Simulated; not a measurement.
# Li_i (void) in CaO (Fm-3m), charge 0, part 2 of 2

Aim: the structure, spin and electronic states of Li_i (void) in CaO (Fm-3m) with charge 0. The model is a cell of 54 host atoms with 1 Li put in.

Plane-wave PAW DFT, r2SCAN; relaxation and single points of a defect supercell.

So far: The starting structure; Relaxing the atoms, r2SCAN.

## Step 3: Levels and charges at this geometry

Level of this step: plane-wave PAW DFT, r2SCAN; single point of a neutral defect supercell on the structure relaxed with r2SCAN; PAW set soft_1.

Defect states can disperse in a cell of this size, so the energy is taken again at a 2×2×2 shifted mesh, on the relaxed structure. This run also reports how far each state near the gap is spread, and the spin density at the nuclei.

The sampling is now a 2×2×2 shifted mesh.

The input, q0_M1.point/input.yaml:

```yaml
crystal:
  checkpoint: "../q0_M1.relax.run"
  host: checkpoint
basis:
  ecutwfc: 500
  xc_grid: 2
hamiltonian:
  xc: r2scan
  pseudopotentials: { kind: paw, paw: { folder: soft_1 } }
kpoints:
  mp_grid: { grid: [2, 2, 2], shift: [0.5, 0.5, 0.5] }
magnetization:
  spin_polarized: true
  initial_magnetization: 1
  spin_locking: { lock_magnetization: hard }
scf:
  occupations: { method: fermi_dirac, width: 0.01 }
  max_iter: 60
output:
  forces: true
  eigenvalues: true
  charged_corrections:
    epsilon: 3.85
    static_epsilon: 16.67
    defect_position: [0.083333, 0.75, 0.75]
  eigenstates: { localisation: true }
  populations: true
  efg: {}
  band_densities: [{ bands: [v1, v1] }, { bands: [c1, c1] }]
  write_density: true
  write_potential: true
  volumetric_format: npy
checkpoint:
  read: "../q0_M1.relax.run"
  write: "../q0_M1.point.run"
  compress: false
  write_wavefunctions: false
  write_every: 100000
```

Started as:

```
$ dft run input.yaml --threads 4 --pin off --max-ram 7536MiB --backend cpu --events-out ev --progress --plain --runs-dir out
```

Numbers of over 12 decimals in the logs are rounded to 6 here.

The program printed:

```text
[...]
crystal.checkpoint: the structure is that of <dir>, a `relax` run, at its step 10: its result, under r2scan at a charge of 0 e; 55 atoms read, 0 with a starting moment; crystal.structure_sha256 for this input is
[...]
Crystal: 55 atoms, lattice volume = 744.345 Å³
Basis set: ecut = 500 eV, 18883 PW (Γ), exchange–correlation on 150×150×150 points (8 copies of the dense FFT grid, shifted against one another)
Bands: 273, of which v1, the nominal top of the filled ones, is band 218 counted from 1 (217 counted from 0)
Symmetry: 1 space group operations
[...]
k-points: 4 of 8 (time reversal used)
[...]
Stability of the state it starts from, as read at its close in the collinear treatment: not read, because the mixer in use, unlike msr1, does not test its closes by its own steps (another_mixer); its run was given moments
Starting moments: Σ|m| = 1 μB on 55 of 55 sites; this step starts from the density that it was given
[...]
SCF iter  10: F=-64842.552480 eV  HF=-64842.552480 eV  |F-HF|=3.53e-9  |Δ(HF+E_count)|=   5.25e-9  Δρ=7.20e-7 (↑6.94e-7 ↓7.20e-7)  dr2=6.20e-9  dr2_τ=2.88e-10  dr2_m=4.16e-11  M=1.000 μB ∫|m|=1.125 μB  ethr=5.80e-12  ⟨swp⟩=6.0  Hψ=9617  notcnv=0
SCF 1 converged in 10 iterations: F = -64842.552480 eV  dr2 = 6.20e-9
[...]
this state was not tested for a lower state beside it, because the mixer in use, unlike msr1, does not test its closes by its own steps (another_mixer; see scf.mixing.algorithm and scf.lower_state_search)
SCF converged after 10 iterations
Magnetization: 1.0000 μB (218.0000 up, 217.0000 down)
Absolute magnetization: 1.1264 μB (∫|ρ↑−ρ↓|, with the PAW one-centre terms)
[...]
Per-site moments (μB) at R_I (Å): [(0.014195, 0.985300), (-0.00113114, 0.986979), (0.014996, 0.987465), [... 52 left out ...]
Free energy (F): -64842.552480 eV
[...]
Internal energy: -64842.549892 eV  (E = F + TS)
E sigma→0 (E₀):  -64842.551186 eV
Entropy (-TS):   -0.002587 eV (-0.047 meV/atom)
Fermi energy:    12.041038 (↑ 12.129505, ↓ 9.666817) eV
[...]
--- Forces (eV/Å), atoms counted from 1 ---
  atom   1  Ca    -0.01498235    -0.01591193     0.02325269
  atom   2  O      0.01120894     0.02178638    -0.02297426
  atom   3  Ca    -0.03084341    -0.01708792     0.00725432
  [... 1 atom left out ...]
  atom   5  Ca     0.02453865     0.06499393    -0.07057185
  [... 6 atoms left out ...]
  atom  12  O     -0.02497784     0.03561131     0.00683190
  atom  13  Ca    -0.01460527     0.00408061     0.02065486
  [... 2 atoms left out ...]
  atom  16  O      0.03869666    -0.04550567     0.00884124
  atom  17  Ca     0.00173189    -0.00774433     0.00177077
  atom  18  O     -0.00806829    -0.00455118    -0.00573432
  [... 16 atoms left out ...]
  atom  35  Ca     0.00478893    -0.05210858     0.05326138
  [... 18 atoms left out ...]
  atom  54  O      0.00053448     0.00516420    -0.01197623
  atom  55  Li    -0.00321447     0.01192267     0.00164238
  max |Σ_I F_I| component: 6.57e-2 eV/Å
--- PAW observables at the nuclei: V_zz in 10²¹ V/m², potentials from the cell's mean, atoms counted from 1 ---
  [... 4 lines on atoms farther from the defect left out ...]
  atom   3  Ca V_zz =    +0.728943   η = 0.0527   by run symmetry: allowed
            electrostatic potential = -2216.708850 V   contact ρ = 41613.769300 e/Å³   contact ρ_s (e/Å³): all electrons -0.035235, valence -0.010609
  [... 2 lines on atoms farther from the defect left out ...]
  atom   5  Ca V_zz =    +1.659235   η = 0.0664   by run symmetry: allowed
[...]
atom  12  O  V_zz =    +0.591442   η = 0.0242   by run symmetry: allowed
[...]
atom  13  Ca V_zz =    +1.581819   η = 0.0418   by run symmetry: allowed
[...]
atom  16  O  V_zz =    +0.535297   η = 0.1659   by run symmetry: allowed
[...]
atom  17  Ca V_zz =    +1.587508   η = 0.0093   by run symmetry: allowed
[...]
atom  18  O  V_zz =    +0.521347   η = 0.2017   by run symmetry: allowed
[...]
atom  35  Ca V_zz =    +1.560210   η = 0.0645   by run symmetry: allowed
[...]
atom  54  O  V_zz =    +0.520346   η = 0.1951   by run symmetry: allowed
[...]
atom  55  Li V_zz =    +0.014572   η = 0.3868   by run symmetry: allowed
[...]
--- Band table (eV; the first three rows and the last of 8) ---
[...]
[... further k-points left out ...]
--- Löwdin populations: 55 sites ---
  site symbol       q [e]    m [muB]
     0     Ca      8.3343     0.0010
     1      O      7.3643    -0.0021
     2     Ca      8.3352     0.0010
  [... 1 atom left out ...]
     4     Ca      8.3250     0.0013
  [... 6 atoms left out ...]
    11      O      7.3623    -0.0015
    12     Ca      8.3248     0.0013
  [... 2 atoms left out ...]
    15      O      7.3619    -0.0015
    16     Ca      8.3245     0.0013
    17      O      7.3613    -0.0015
  [... 16 atoms left out ...]
    34     Ca      8.3247     0.0013
  [... 18 atoms left out ...]
    53      O      7.3617    -0.0015
    54     Li      2.2518     0.0010
  spilling = 0.020460 (of n_electrons = 435.000000)
--- Band densities, each state counted as filled ---
  window                                       electrons  max residual (eV)  cut levels
  bands: [v1, v1]                    1.000000 + 1.000000             1.3e-4           0
  bands: [c1, c1]                    1.000000 + 1.000000             1.2e-4           0
```

The job ended after 4.6 min (4 threads of Arm Neoverse V1, shared host; peak memory 5.4 GiB; 18 min of CPU time).

Under r2SCAN at a 2×2×2 shifted mesh the largest force component on this structure is 0.07 eV/Å.

States next to the filling edge at the first k-point, on the run's own zero (eigenstates.tsv). The participation number counts the atoms that a state is spread over, of 55; bands count from 0.

```csv
spin,band,energy (eV),occupation,participation,largest share on,share
down,211,7.084,1.00,25.1,O54,0.07
down,212,7.119,1.00,20.3,O46,0.13
down,213,7.124,1.00,19.3,O46,0.13
down,214,7.228,1.00,29.2,O20,0.06
down,215,7.371,1.00,29.2,O46,0.05
down,216,7.372,1.00,29.0,O46,0.05
down,217,12.170,0.00,45.7,Ca5,0.03
down,218,12.188,0.00,46.0,Ca51,0.03
down,219,12.253,0.00,44.9,Ca11,0.03
down,220,12.652,0.00,44.9,Ca5,0.04
down,221,12.661,0.00,45.1,Ca35,0.03
up,212,7.119,1.00,20.3,O46,0.13
up,213,7.124,1.00,19.3,O46,0.13
up,214,7.227,1.00,29.2,O20,0.06
up,215,7.373,1.00,29.2,O46,0.05
up,216,7.374,1.00,29.0,O46,0.05
up,217,12.116,0.79,45.7,Ca9,0.03
up,218,12.143,0.21,46.0,Ca51,0.03
up,219,12.211,0.00,44.8,Ca11,0.03
up,220,12.599,0.00,44.9,Ca5,0.04
up,221,12.617,0.00,45.1,Ca35,0.03
up,222,12.645,0.00,42.4,Ca39,0.04
```

Löwdin populations of the atoms near the centre, and their excess over far atoms of the same element, which can also hold differences between inequivalent host sites (the log counts sites from 0):

```csv
atom,distance from the centre (Å),electrons,excess
Li55,0.01,2.252,-
O54,1.94,7.362,-0.003
O16,1.94,7.362,-0.003
O12,1.95,7.362,-0.003
O18,1.95,7.361,-0.004
Ca17,2.28,8.324,-0.010
Ca5,2.29,8.325,-0.009
Ca35,2.29,8.325,-0.009
```

The atoms' spheres hold 0.35 of the 1 μB, none over 0.02 μB.

Contact couplings A = (2/3) μ0 ge μB gN μN ρs / (2S h), for each element's most abundant magnetic isotope:

```csv
atom,isotope,distance from the centre (Å),contact spin density (e/Å³),A (MHz)
Li55,7Li,0.01,0.0118,3.0
Ca9,43Ca,5.21,-0.0373,1.7
Ca47,43Ca,5.22,-0.0371,1.7
Ca11,43Ca,5.22,-0.0367,1.6
Ca51,43Ca,5.22,-0.0366,1.6
Ca15,43Ca,5.22,-0.0357,1.6
Ca53,43Ca,5.22,-0.0354,1.6
Ca3,43Ca,3.97,-0.0352,1.6
Ca29,43Ca,3.98,-0.0351,1.6
Ca31,43Ca,3.99,-0.0345,1.5
```

Valence density in the ac plane at fractional y = 0.750, through the centre, with atoms of Li within 0.45 Å of it. It is the smooth field of the valence electrons, not physical close to the nuclei.

Ten steps, logarithmic in the rise over the least value, from '0' (0.0 e/Å³) to '9' (6.8 e/Å³), each cell a mean:
```
53222224665322223566521222356
43334433455433443355532344334
22245653233224554323322456532
11235664211113565421111356643
26643554310001344421000135543
28983233210000123321000012332
14885122321000013432000002332
21242113453210013565310012454
43233323565422223566522222466
53345543355433443355533443345
32245664223334555323323455433
11124665311113565421112456532
10012344310001345421000234432
10000122210000123321000012332
10000123421000013432000002343
42100135653100013565310012466
64222224665322223566522222467
54334433455433443356533443345
33235654233324555333323455433
11124565311113565421112356532
10012444310001344421000234432
10001233210000123321000013332
20000123421000013432000002444
42100135653100013565310012466
```
Columns run along a (10.2 Å), rows up along c (10.2 Å). Atoms in or near the plane, at fractional coordinates: Li at (0.08, 0.75).

Electrostatic potential energy in the ac plane at fractional y = 0.750, through the centre, with atoms of Li within 0.45 Å of it. With pseudopotentials it is smooth inside the atoms' cores, unlike the true potential.

Ten even steps from '0' (-15 eV) to '9' (12 eV), each cell a mean:
```
36899974002699997200379998631
57899997422689999631379999975
77897689866789879976679976898
76787469998899867999889984698
51258889999999999999999998898
50005899999999998899999999998
73002787778999987667899988777
67645776445799985213689987534
47899986302589997200379998510
36898898632479998631379999742
67897469876689878976679977886
88999669998889867999889976899
99999999999999998999999998999
99999998999999998899999999889
89999876678999987667899997656
47999863125899985213689997411
05899974002699997200379998510
14799997422689999631379999852
66898789866789879976679977987
88999769998899867999889986899
99999999999999999999999998999
99999998999999998899999998888
78999876678999987567899987545
57999863125899985213689997411
```
Columns run along a (10.2 Å; values clipped at the 3rd and 97th percentile), rows up along c (10.2 Å). Atoms in or near the plane, at fractional coordinates: Li at (0.08, 0.75).

From the caveats of place-levels on the r2SCAN run of this state at a 2×2×2 shifted mesh, each cut to its opening words:

- charge 0 (1 μB): a band-filling correction moves a carrier to the host's band edge, which changes its energy by -0.097 eV
- charge 0 (1 μB): its alignment with the host at atomic sites is doubtful: the mean over the far sites moves by -0.0586 eV from their farther parts to their nearer, more than [...]
- charge 0 (1 μB): its displacements don't fall off away from the defect: farther atoms stand 0.011 Å off the host's places
- charge 0 (1 μB): its moments are held at its close (magnetization.spin_locking), by a field of 0.082 eV a Bohr magneton, and its energy and levels are of the state that this [...]
- charge 0 (1 μB): flagged: stability check not made

## Step 4: Summary of results

| Quantity | Value |
| --- | --- |
| charge | 0 |
| total moment | 1.00 μB, locked in the input |
| energy gained in the first finished relaxation of this state as set up | 2.30 eV, from the start as set up |
| largest displacement from the places given at the start | 0.22 Å |
| neighbours of Li55 | O 1.94, O 1.94, O 1.94, O 1.95, Ca 2.28, Ca 2.29, Ca 2.29, Ca 2.29 Å |
| states at the filling edge | filled in part |

**Reading.** At charge 0 the cell relaxes by 2.30 eV from its start (a figure that depends in part on that start) in its first finished relaxation; after the last one (r2SCAN) atoms stand up to 0.22 Å from the places given at the start. place-levels (r2SCAN) holds charge 0 at 1 μB, and puts (+1/0) at 4.23 eV (with band filling) above the valence top, with a gap of 4.20 eV. The energy fell by 2.304 eV from the randomly displaced start; against the sites as typed, Ca5 ends farthest off, by 0.22 Å, once the mean shift is taken out. Under r2SCAN at a 2×2×2 shifted mesh, some levels at the filling edge are filled in part, under a smearing of 0.01 eV. Under r2SCAN at a 2×2×2 shifted mesh, the place-levels run that reads this state adds a band-filling term of -0.10 eV, which it does where it finds carriers beyond a band edge of the host. Under r2SCAN the spin or a carrier reads as spread out; as far as it is, those hyperfine couplings shrink as the cell grows and aren't those of a centre alone. Limits: r2SCAN makes the gap too small and tends to spread out bound carriers.

[Logs are printed without paths, hosts, clocks, repeated set-up lines and the standing remarks that a program may print on its own settings, such as how far it seeks lower states.]

[Hosts, paths, dates, database ids (printed as entryN), source tags and the programs' standing remarks are cut or masked in the printed files.]

[A defect's name tells the site on which it was built; relaxed atoms can leave that site.]

[For some hosts the program warned that the k-mesh of the response run may be too coarse for force constants and the static dielectric constant; such warnings are not shown here.]
